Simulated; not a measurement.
# Collinear magnetic orders of DyClO

Aim: find out whether DyClO carries moments, and which collinear order costs least.

Calculated with an electronic-structure code; PBE with U = 6 eV on Dy f; plane-wave spin-polarised DFT, collinear, default PAW files, self-consistent single point.

Experimental background.

“DyOCl: a rare-earth based two-dimensional van der Waals material with strong magnetic anisotropy” (2021, arxiv:2112.12556) reports for DyOCl, tetragonal PbFCl-type, by magnetometry (flux-grown single crystal, field-polarised state, 2 K): moment (saturated moment per Dy, field along a) 9.2 μB [field-polarised state above 25 kOe, not the zero-field antiferromagnetic ground state …].

This is a report of a sequence of runs, with most program output left out.

In doubt: warnings of the run leave room for a lower electronic state (step 2), so energies may not be the lowest and differences between runs may mislead; a part-filled 4f shell, where there is one, can sit in one of many states, so energies may not be the lowest and differences between runs may mislead.

## 1. Starting point

The structure is tetragonal, space group P4/nmm (No. 129). Conventional cell: a = 3.910 Å, b = 3.910 Å, c = 6.724 Å, α = 90.00°, β = 90.00°, γ = 90.00°. Nearest to Dy lie 4 O at 2.25 Å and 6 Cl at 3.09 to 3.62 Å and 4 Dy at 3.56 Å. Nearest to Cl lie 6 Dy at 3.09 to 3.62 Å and 4 O at 3.18 Å. O has 4 Dy at 2.25 Å nearest. Farther neighbours and most contacts between anions are not listed.

As a file:

```cif
data_structure
_symmetry_space_group_name_H-M 'P 1'
_symmetry_Int_Tables_number 1
_cell_length_a 3.9102
_cell_length_b 3.9102
_cell_length_c 6.7236
_cell_angle_alpha 90.000
_cell_angle_beta 90.000
_cell_angle_gamma 90.000
_cell_volume 102.80
loop_
_atom_site_label
_atom_site_type_symbol
_atom_site_fract_x
_atom_site_fract_y
_atom_site_fract_z
_atom_site_occupancy
Dy1 Dy 0.00000 0.50000 0.16687 1
Dy2 Dy 0.50000 0.00000 0.83313 1
Cl3 Cl 0.00000 0.50000 0.62777 1
Cl4 Cl 0.50000 0.00000 0.37223 1
O5 O 0.00000 0.00000 0.00000 1
O6 O 0.50000 0.50000 0.00000 1
```

## 2. Order 1, typed as ferro ++

The density is converged from the given moments; the state reached depends on that start.

All moments start parallel, the simplest order.

input.yaml

```yaml
crystal:
  lattice:
    - [3.910189, 0.0, 0.0]
    - [0.0, 3.910189, 0.0]
    - [0.0, 0.0, 6.723644]
  atoms:
    - { symbol: Dy, position: [0.0, 0.5, 0.166866], spin: 5.0 }
    - { symbol: Dy, position: [0.5, 0.0, 0.833134], spin: 5.0 }
    - { symbol: Cl, position: [0.0, 0.5, 0.627766] }
    - { symbol: Cl, position: [0.5, 0.0, 0.372234] }
    - { symbol: O, position: [0.0, 0.0, 0.0] }
    - { symbol: O, position: [0.5, 0.5, 0.0] }
magnetization:
  spin_polarized: true
kpoints:
  mp_grid: { grid: [6, 6, 4] }
hamiltonian:
  xc: pbe
  hubbard: { sites: [{ species: Dy, l: f, u_eff: 6.0 }] }
scf:
  occupations: { method: fermi_dirac, width: 0.1 }
checkpoint:
  write: ground.run
  compress: false
  write_wavefunctions: false
  write_every: 100000
output:
  write_density: true
  write_potential: true
  elf: true
  volumetric_format: npy
```

Launch:

```console
dft run input.yaml --threads 4 --pin off --max-ram 8192MiB --backend cpu --events-out ev --progress --plain --runs-dir out
```

Run time: 85 s. Hardware: 4 threads of Arm Neoverse V2, shared host; peak memory 0.69 GiB.

Site moment by atom:

| atom | site moment (μB) |
| --- | --- |
| Dy1 | 4.91 |
| Dy2 | 4.91 |
| Cl3 | -0.01 |
| Cl4 | -0.01 |
| O5 | -0.01 |
| O6 | -0.01 |

The run ends ferromagnetic, with moments up to 4.91 μB.

Spin density in the ac plane at fractional y = 0.000, with atoms of Dy and Cl and O within 0.2 Å of it.

Ten even steps from '0' (0 e/Å³) to '9' (15 e/Å³), each cell a mean:
```
00000000000000
00000000000000
00000135200000
00000269510000
00000147300000
00000011000000
00000000000000
00000000000000
00000000000000
00000000000000
00000000000000
00000000000000
00000000000000
00000000000000
00000000000000
00000000000000
00000000000000
00000000000000
00000000000000
00000000000000
00000000000000
00000000000000
00000000000000
00000000000000
```
Columns run along a (3.9 Å), rows up along c (6.7 Å). Atoms in or near the plane, at fractional coordinates: Dy at (0.50, 0.83), Cl at (0.50, 0.37), O at (0.00, 0.00).

Valence density in the ac plane at fractional y = 0.000, with atoms of Dy and Cl and O within 0.2 Å of it. It is the smooth field of the valence electrons, not physical close to the nuclei.

Ten steps, logarithmic in the rise over the least value, from '0' (0 e/Å³) to '9' (27 e/Å³), each cell a mean:
```
66422233322246
54322456542234
32224688753222
11124799863111
00014689863100
00013567642100
00001344421000
00000112110000
00000000000000
00000000000000
00000111110000
00001222211000
00012344331000
00013443432100
00013430343100
00013432342100
00012344432100
00011233321000
00001112110000
10000000000000
22100000000012
43210000000134
65320000001246
76421111111356
```
Columns run along a (3.9 Å), rows up along c (6.7 Å). Atoms in or near the plane, at fractional coordinates: Dy at (0.50, 0.83), Cl at (0.50, 0.37), O at (0.00, 0.00).

ELF in the ac plane at fractional y = 0.000, with atoms of Dy and Cl and O within 0.2 Å of it. It is the smooth field of the valence electrons, not physical close to the nuclei.

Ten even steps from '0' (0.01) to '9' (0.89), each cell a mean:
```
68852466632697
89733788862489
87426876884258
53127841586224
11037863786201
00026888885100
00014777763000
00001222220000
00000000000000
00001223210000
00014688863000
00037999986200
00269999998510
00489987899730
01589853699840
01589964799840
01489988999730
00158999997410
00014788863100
43101234320023
77420000000257
99751000002689
68862000003798
37962011103886
```
Columns run along a (3.9 Å), rows up along c (6.7 Å). Atoms in or near the plane, at fractional coordinates: Dy at (0.50, 0.83), Cl at (0.50, 0.37), O at (0.00, 0.00).

## 3. Run 2 (antiferro +−)

Opposed moments come next; the k mesh has the same density, so that energies compare.

The shells start from the occupation matrices of the lowest run so far, in the hope that the orders share one orbital state.

input.yaml

```yaml
crystal:
  lattice:
    - [3.910189, 0.0, 0.0]
    - [0.0, 3.910189, 0.0]
    - [0.0, 0.0, 6.723644]
  atoms:
    - { symbol: Dy, position: [0.0, 0.5, 0.166866], spin: 5.0 }
    - { symbol: Dy, position: [0.5, 0.0, 0.833134], spin: -5.0 }
    - { symbol: Cl, position: [0.0, 0.5, 0.627766] }
    - { symbol: Cl, position: [0.5, 0.0, 0.372234] }
    - { symbol: O, position: [0.0, 0.0, 0.0] }
    - { symbol: O, position: [0.5, 0.5, 0.0] }
magnetization:
  spin_polarized: true
kpoints:
  mp_grid: { grid: [6, 6, 4] }
hamiltonian:
  xc: pbe
  hubbard:
    occupation_matrices:
      a0_more:
        matrix:
          - [0.9958, 0.0, 0.0, 0.0, 0.0001, 0.0, 0.0]
          - [0.0, 0.9963, -0.0002, 0.0, 0.0, 0.0004, 0.0]
          - [0.0, -0.0002, 0.9963, 0.0, 0.0, 0.0, -0.0004]
          - [0.0, 0.0, 0.0, 0.995, 0.0, 0.0, 0.0]
          - [0.0001, 0.0, 0.0, 0.0, 0.9958, 0.0, 0.0]
          - [0.0, 0.0004, 0.0, 0.0, 0.0, 0.9957, -0.0001]
          - [0.0, 0.0, -0.0004, 0.0, 0.0, -0.0001, 0.9957]
      a0_less:
        matrix:
          - [0.0083, 0.0, 0.0, 0.0, -0.0003, 0.0, 0.0]
          - [0.0, 0.6823, -0.1607, 0.0, 0.0, 0.4262, -0.0672]
          - [0.0, -0.1607, 0.6823, 0.0, 0.0, 0.0672, -0.4262]
          - [0.0, 0.0, 0.0, 0.02, 0.0, 0.0, 0.0]
          - [-0.0003, 0.0, 0.0, 0.0, 0.0078, 0.0, 0.0]
          - [0.0, 0.4262, 0.0672, 0.0, 0.0, 0.3269, -0.1603]
          - [0.0, -0.0672, -0.4262, 0.0, 0.0, -0.1603, 0.3269]
      a1_more:
        matrix:
          - [0.9958, 0.0, 0.0, 0.0, -0.0001, 0.0, 0.0]
          - [0.0, 0.9963, 0.0002, 0.0, 0.0, 0.0004, 0.0]
          - [0.0, 0.0002, 0.9963, 0.0, 0.0, 0.0, -0.0004]
          - [0.0, 0.0, 0.0, 0.995, 0.0, 0.0, 0.0]
          - [-0.0001, 0.0, 0.0, 0.0, 0.9958, 0.0, 0.0]
          - [0.0, 0.0004, 0.0, 0.0, 0.0, 0.9957, 0.0001]
          - [0.0, 0.0, -0.0004, 0.0, 0.0, 0.0001, 0.9957]
      a1_less:
        matrix:
          - [0.0083, 0.0, 0.0, 0.0, 0.0003, 0.0, 0.0]
          - [0.0, 0.6823, 0.1607, 0.0, 0.0, 0.4262, 0.0672]
          - [0.0, 0.1607, 0.6823, 0.0, 0.0, -0.0672, -0.4262]
          - [0.0, 0.0, 0.0, 0.02, 0.0, 0.0, 0.0]
          - [0.0003, 0.0, 0.0, 0.0, 0.0078, 0.0, 0.0]
          - [0.0, 0.4262, -0.0672, 0.0, 0.0, 0.3269, 0.1603]
          - [0.0, 0.0672, -0.4262, 0.0, 0.0, 0.1603, 0.3269]
    sites:
      - { site: 0, l: f, u_eff: 6.0, starting_ns: [{ spin: up, occupation_matrix: a0_more }, { spin: down, occupation_matrix: a0_less }] }
      - { site: 1, l: f, u_eff: 6.0, starting_ns: [{ spin: up, occupation_matrix: a1_less }, { spin: down, occupation_matrix: a1_more }] }
scf:
  occupations: { method: fermi_dirac, width: 0.1 }
  lower_state_search: "off"
checkpoint:
  write: ground.run
  compress: false
  write_wavefunctions: false
  write_every: 100000
```

It took 14 s on 4 threads; peak memory 0.63 GiB; 55 s of CPU time.

Site moment by atom:

| atom | site moment (μB) |
| --- | --- |
| Dy1 | 4.91 |
| Dy2 | -4.91 |
| Cl3 | 0.00 |
| Cl4 | 0.00 |
| O5 | 0.00 |
| O6 | 0.00 |

The run ends antiferromagnetic, with moments up to 4.91 μB, 0.421 meV an atom below the first run in free energy.

## 4. Order 3, typed as antiferro q=(0,0,1/2) +−−+

Wavevectors q are in fractions of the reciprocal vectors of the first cell as typed.

To compare like with like, the orbital state of the lowest run so far is carried over.

The cell is doubled to 12 atoms to hold this order.

input.yaml

```yaml
crystal:
  lattice:
    - [3.910189, 0.0, 0.0]
    - [0.0, 3.910189, 0.0]
    - [0.0, 0.0, 13.447288]
  atoms:
    - { symbol: Dy, position: [0.0, 0.5, 0.083433], spin: 5.0 }
    - { symbol: Dy, position: [0.0, 0.5, 0.583433], spin: -5.0 }
    - { symbol: Dy, position: [0.5, 0.0, 0.416567], spin: -5.0 }
    - { symbol: Dy, position: [0.5, 0.0, 0.916567], spin: 5.0 }
    - { symbol: Cl, position: [0.0, 0.5, 0.313883] }
    - { symbol: Cl, position: [0.0, 0.5, 0.813883] }
    - { symbol: Cl, position: [0.5, 0.0, 0.186117] }
    - { symbol: Cl, position: [0.5, 0.0, 0.686117] }
    - { symbol: O, position: [0.0, 0.0, 0.0] }
    - { symbol: O, position: [0.0, 0.0, 0.5] }
    - { symbol: O, position: [0.5, 0.5, 0.0] }
    - { symbol: O, position: [0.5, 0.5, 0.5] }
magnetization:
  spin_polarized: true
kpoints:
  mp_grid: { grid: [6, 6, 2] }
hamiltonian:
  xc: pbe
  hubbard:
    occupation_matrices:
      a0_more:
        matrix:
          - [0.9958, 0.0, 0.0, 0.0, 0.0001, 0.0, 0.0]
          - [0.0, 0.9963, -0.0002, 0.0, 0.0, 0.0004, 0.0]
          - [0.0, -0.0002, 0.9963, 0.0, 0.0, 0.0, -0.0004]
          - [0.0, 0.0, 0.0, 0.995, 0.0, 0.0, 0.0]
          - [0.0001, 0.0, 0.0, 0.0, 0.9958, 0.0, 0.0]
          - [0.0, 0.0004, 0.0, 0.0, 0.0, 0.9957, -0.0001]
          - [0.0, 0.0, -0.0004, 0.0, 0.0, -0.0001, 0.9957]
      a0_less:
        matrix:
          - [0.0084, 0.0, 0.0, 0.0, -0.0003, 0.0, 0.0]
          - [0.0, 0.6825, -0.1603, 0.0, 0.0, 0.4262, -0.0671]
          - [0.0, -0.1603, 0.6825, 0.0, 0.0, 0.0671, -0.4262]
          - [0.0, 0.0, 0.0, 0.0201, 0.0, 0.0, 0.0]
          - [-0.0003, 0.0, 0.0, 0.0, 0.0077, 0.0, 0.0]
          - [0.0, 0.4262, 0.0671, 0.0, 0.0, 0.3268, -0.1599]
          - [0.0, -0.0671, -0.4262, 0.0, 0.0, -0.1599, 0.3268]
      a1_more:
        matrix:
          - [0.9958, 0.0, 0.0, 0.0, -0.0001, 0.0, 0.0]
          - [0.0, 0.9963, 0.0002, 0.0, 0.0, 0.0004, 0.0]
          - [0.0, 0.0002, 0.9963, 0.0, 0.0, 0.0, -0.0004]
          - [0.0, 0.0, 0.0, 0.995, 0.0, 0.0, 0.0]
          - [-0.0001, 0.0, 0.0, 0.0, 0.9958, 0.0, 0.0]
          - [0.0, 0.0004, 0.0, 0.0, 0.0, 0.9957, 0.0001]
          - [0.0, 0.0, -0.0004, 0.0, 0.0, 0.0001, 0.9957]
      a1_less:
        matrix:
          - [0.0084, 0.0, 0.0, 0.0, 0.0003, 0.0, 0.0]
          - [0.0, 0.6825, 0.1603, 0.0, 0.0, 0.4262, 0.0671]
          - [0.0, 0.1603, 0.6825, 0.0, 0.0, -0.0671, -0.4262]
          - [0.0, 0.0, 0.0, 0.0201, 0.0, 0.0, 0.0]
          - [0.0003, 0.0, 0.0, 0.0, 0.0077, 0.0, 0.0]
          - [0.0, 0.4262, -0.0671, 0.0, 0.0, 0.3268, 0.1599]
          - [0.0, 0.0671, -0.4262, 0.0, 0.0, 0.1599, 0.3268]
    sites:
      - { site: 0, l: f, u_eff: 6.0, starting_ns: [{ spin: up, occupation_matrix: a0_more }, { spin: down, occupation_matrix: a0_less }] }
      - { site: 1, l: f, u_eff: 6.0, starting_ns: [{ spin: up, occupation_matrix: a0_less }, { spin: down, occupation_matrix: a0_more }] }
      - { site: 2, l: f, u_eff: 6.0, starting_ns: [{ spin: up, occupation_matrix: a1_less }, { spin: down, occupation_matrix: a1_more }] }
      - { site: 3, l: f, u_eff: 6.0, starting_ns: [{ spin: up, occupation_matrix: a1_more }, { spin: down, occupation_matrix: a1_less }] }
scf:
  occupations: { method: fermi_dirac, width: 0.1 }
  lower_state_search: "off"
checkpoint:
  write: ground.run
  compress: false
  write_wavefunctions: false
  write_every: 100000
```

Elapsed: 14 s, on 4 threads; peak memory 1 GiB.

Site moment by atom:

| atom | site moment (μB) |
| --- | --- |
| Dy1 | 4.91 |
| Dy2 | -4.91 |
| Dy3 | -4.91 |
| Dy4 | 4.91 |
| Cl5 | 0.00 |
| Cl6 | 0.00 |
| Cl7 | 0.00 |
| Cl8 | 0.00 |
| O9 | -0.01 |
| O10 | 0.01 |
| O11 | -0.01 |
| O12 | 0.01 |

The run ends antiferromagnetic, with moments up to 4.91 μB.

## 5. Order 4, typed as antiferro q=(1/2,1/2,0) +−+−

A self-consistent run from these starting moments shows which magnetic state they lead to.

The shells start from the occupation matrices of the lowest run so far, in the hope that the orders share one orbital state.

This order needs a doubled cell of 12 atoms.

This run holds the same structure in another cell (a 3.910 → 7.820 Å, b 3.910 → 5.530 Å, c 13.447 → 6.724 Å, γ 90.0 → 45.0°).

Changes to input.yaml since step 4:

```diff
@@ -2,18 +2,18 @@
   lattice:
-    - [3.910189, 0.0, 0.0]
-    - [0.0, 3.910189, 0.0]
-    - [0.0, 0.0, 13.447288]
+    - [7.820378, 0.0, 0.0]
+    - [3.910189, 3.910189, 0.0]
+    - [0.0, 0.0, 6.723644]
   atoms:
-    - { symbol: Dy, position: [0.0, 0.5, 0.083433], spin: 5.0 }
-    - { symbol: Dy, position: [0.0, 0.5, 0.583433], spin: -5.0 }
-    - { symbol: Dy, position: [0.5, 0.0, 0.416567], spin: -5.0 }
-    - { symbol: Dy, position: [0.5, 0.0, 0.916567], spin: 5.0 }
-    - { symbol: Cl, position: [0.0, 0.5, 0.313883] }
-    - { symbol: Cl, position: [0.0, 0.5, 0.813883] }
-    - { symbol: Cl, position: [0.5, 0.0, 0.186117] }
-    - { symbol: Cl, position: [0.5, 0.0, 0.686117] }
+    - { symbol: Dy, position: [0.75, 0.5, 0.166866], spin: 5.0 }
+    - { symbol: Dy, position: [0.25, 0.5, 0.166866], spin: -5.0 }
+    - { symbol: Dy, position: [0.25, 0.0, 0.833134], spin: 5.0 }
+    - { symbol: Dy, position: [0.75, 0.0, 0.833134], spin: -5.0 }
+    - { symbol: Cl, position: [0.75, 0.5, 0.627766] }
+    - { symbol: Cl, position: [0.25, 0.5, 0.627766] }
+    - { symbol: Cl, position: [0.25, 0.0, 0.372234] }
+    - { symbol: Cl, position: [0.75, 0.0, 0.372234] }
     - { symbol: O, position: [0.0, 0.0, 0.0] }
-    - { symbol: O, position: [0.0, 0.0, 0.5] }
+    - { symbol: O, position: [0.5, 0.0, 0.0] }
+    - { symbol: O, position: [0.0, 0.5, 0.0] }
     - { symbol: O, position: [0.5, 0.5, 0.0] }
-    - { symbol: O, position: [0.5, 0.5, 0.5] }
 magnetization:
@@ -21,3 +21,3 @@
 kpoints:
-  mp_grid: { grid: [6, 6, 2] }
+  mp_grid: { grid: [3, 6, 4] }
 hamiltonian:
@@ -65,4 +65,4 @@
       - { site: 1, l: f, u_eff: 6.0, starting_ns: [{ spin: up, occupation_matrix: a0_less }, { spin: down, occupation_matrix: a0_more }] }
-      - { site: 2, l: f, u_eff: 6.0, starting_ns: [{ spin: up, occupation_matrix: a1_less }, { spin: down, occupation_matrix: a1_more }] }
-      - { site: 3, l: f, u_eff: 6.0, starting_ns: [{ spin: up, occupation_matrix: a1_more }, { spin: down, occupation_matrix: a1_less }] }
+      - { site: 2, l: f, u_eff: 6.0, starting_ns: [{ spin: up, occupation_matrix: a1_more }, { spin: down, occupation_matrix: a1_less }] }
+      - { site: 3, l: f, u_eff: 6.0, starting_ns: [{ spin: up, occupation_matrix: a1_less }, { spin: down, occupation_matrix: a1_more }] }
 scf:
```

It took 17 s on 4 threads; peak memory 1.1 GiB.

The run ends antiferromagnetic, with moments up to 4.91 μB, 0.426 meV an atom below the first run in free energy.

## 6. Order 5, typed as antiferro q=(0,0,1/2) +−+−

To compare like with like, the orbital state of the lowest run so far is carried over.

The cell is doubled to 12 atoms to hold this order.

input.yaml

```yaml
crystal:
  lattice:
    - [3.910189, 0.0, 0.0]
    - [0.0, 3.910189, 0.0]
    - [0.0, 0.0, 13.447288]
  atoms:
    - { symbol: Dy, position: [0.0, 0.5, 0.083433], spin: 5.0 }
    - { symbol: Dy, position: [0.0, 0.5, 0.583433], spin: -5.0 }
    - { symbol: Dy, position: [0.5, 0.0, 0.416567], spin: 5.0 }
    - { symbol: Dy, position: [0.5, 0.0, 0.916567], spin: -5.0 }
    - { symbol: Cl, position: [0.0, 0.5, 0.313883] }
    - { symbol: Cl, position: [0.0, 0.5, 0.813883] }
    - { symbol: Cl, position: [0.5, 0.0, 0.186117] }
    - { symbol: Cl, position: [0.5, 0.0, 0.686117] }
    - { symbol: O, position: [0.0, 0.0, 0.0] }
    - { symbol: O, position: [0.0, 0.0, 0.5] }
    - { symbol: O, position: [0.5, 0.5, 0.0] }
    - { symbol: O, position: [0.5, 0.5, 0.5] }
magnetization:
  spin_polarized: true
kpoints:
  mp_grid: { grid: [6, 6, 2] }
hamiltonian:
  xc: pbe
  hubbard:
    occupation_matrices:
      a0_more:
        matrix:
          - [0.9958, 0.0, 0.0, 0.0, 0.0001, 0.0, 0.0]
          - [0.0, 0.9963, -0.0002, 0.0, 0.0, 0.0004, 0.0]
          - [0.0, -0.0002, 0.9963, 0.0, 0.0, 0.0, -0.0004]
          - [0.0, 0.0, 0.0, 0.995, 0.0, 0.0, 0.0]
          - [0.0001, 0.0, 0.0, 0.0, 0.9958, 0.0, 0.0]
          - [0.0, 0.0004, 0.0, 0.0, 0.0, 0.9957, -0.0001]
          - [0.0, 0.0, -0.0004, 0.0, 0.0, -0.0001, 0.9957]
      a0_less:
        matrix:
          - [0.0083, 0.0, 0.0, 0.0, -0.0003, 0.0, 0.0]
          - [0.0, 0.6824, -0.1599, 0.0, 0.0, 0.4264, -0.0668]
          - [0.0, -0.1599, 0.6824, 0.0, 0.0, 0.0668, -0.4264]
          - [0.0, 0.0, 0.0, 0.0201, 0.0, 0.0, 0.0]
          - [-0.0003, 0.0, 0.0, 0.0, 0.0078, 0.0, 0.0]
          - [0.0, 0.4264, 0.0668, 0.0, 0.0, 0.3268, -0.1595]
          - [0.0, -0.0668, -0.4264, 0.0, 0.0, -0.1595, 0.3268]
      a1_more:
        matrix:
          - [0.9958, 0.0, 0.0, 0.0, -0.0001, 0.0, 0.0]
          - [0.0, 0.9963, 0.0002, 0.0, 0.0, 0.0004, 0.0]
          - [0.0, 0.0002, 0.9963, 0.0, 0.0, 0.0, -0.0004]
          - [0.0, 0.0, 0.0, 0.995, 0.0, 0.0, 0.0]
          - [-0.0001, 0.0, 0.0, 0.0, 0.9958, 0.0, 0.0]
          - [0.0, 0.0004, 0.0, 0.0, 0.0, 0.9957, 0.0001]
          - [0.0, 0.0, -0.0004, 0.0, 0.0, 0.0001, 0.9957]
      a1_less:
        matrix:
          - [0.0083, 0.0, 0.0, 0.0, 0.0003, 0.0, 0.0]
          - [0.0, 0.6824, 0.1604, 0.0, 0.0, 0.4262, 0.067]
          - [0.0, 0.1604, 0.6824, 0.0, 0.0, -0.067, -0.4262]
          - [0.0, 0.0, 0.0, 0.0201, 0.0, 0.0, 0.0]
          - [0.0003, 0.0, 0.0, 0.0, 0.0078, 0.0, 0.0]
          - [0.0, 0.4262, -0.067, 0.0, 0.0, 0.3269, 0.1599]
          - [0.0, 0.067, -0.4262, 0.0, 0.0, 0.1599, 0.3269]
    sites:
      - { site: 0, l: f, u_eff: 6.0, starting_ns: [{ spin: up, occupation_matrix: a0_more }, { spin: down, occupation_matrix: a0_less }] }
      - { site: 1, l: f, u_eff: 6.0, starting_ns: [{ spin: up, occupation_matrix: a0_less }, { spin: down, occupation_matrix: a0_more }] }
      - { site: 2, l: f, u_eff: 6.0, starting_ns: [{ spin: up, occupation_matrix: a1_more }, { spin: down, occupation_matrix: a1_less }] }
      - { site: 3, l: f, u_eff: 6.0, starting_ns: [{ spin: up, occupation_matrix: a1_less }, { spin: down, occupation_matrix: a1_more }] }
scf:
  occupations: { method: fermi_dirac, width: 0.1 }
  lower_state_search: "off"
checkpoint:
  write: ground.run
  compress: false
  write_wavefunctions: false
  write_every: 100000
```

Elapsed: 19 s, on 4 threads; peak memory 1.2 GiB.

The run ends antiferromagnetic, with moments up to 4.91 μB, 0.423 meV an atom below the first run in free energy.

[end of part 1 of 2]

[Logs and program files are shortened in this print: banners, set-up blocks, solver, clock and traceback lines can be left out without a mark of their own.]

[Logs are printed without paths, hosts, clocks, repeated set-up lines and the standing remarks that a program may print on its own settings, such as how far it seeks lower states.]

[Hosts, paths, dates, database ids (printed as entryN), source tags and the programs' standing remarks are cut or masked in the printed files.]

[Where a cell is said to come from a database of computed structures, the database is the Materials Project.]
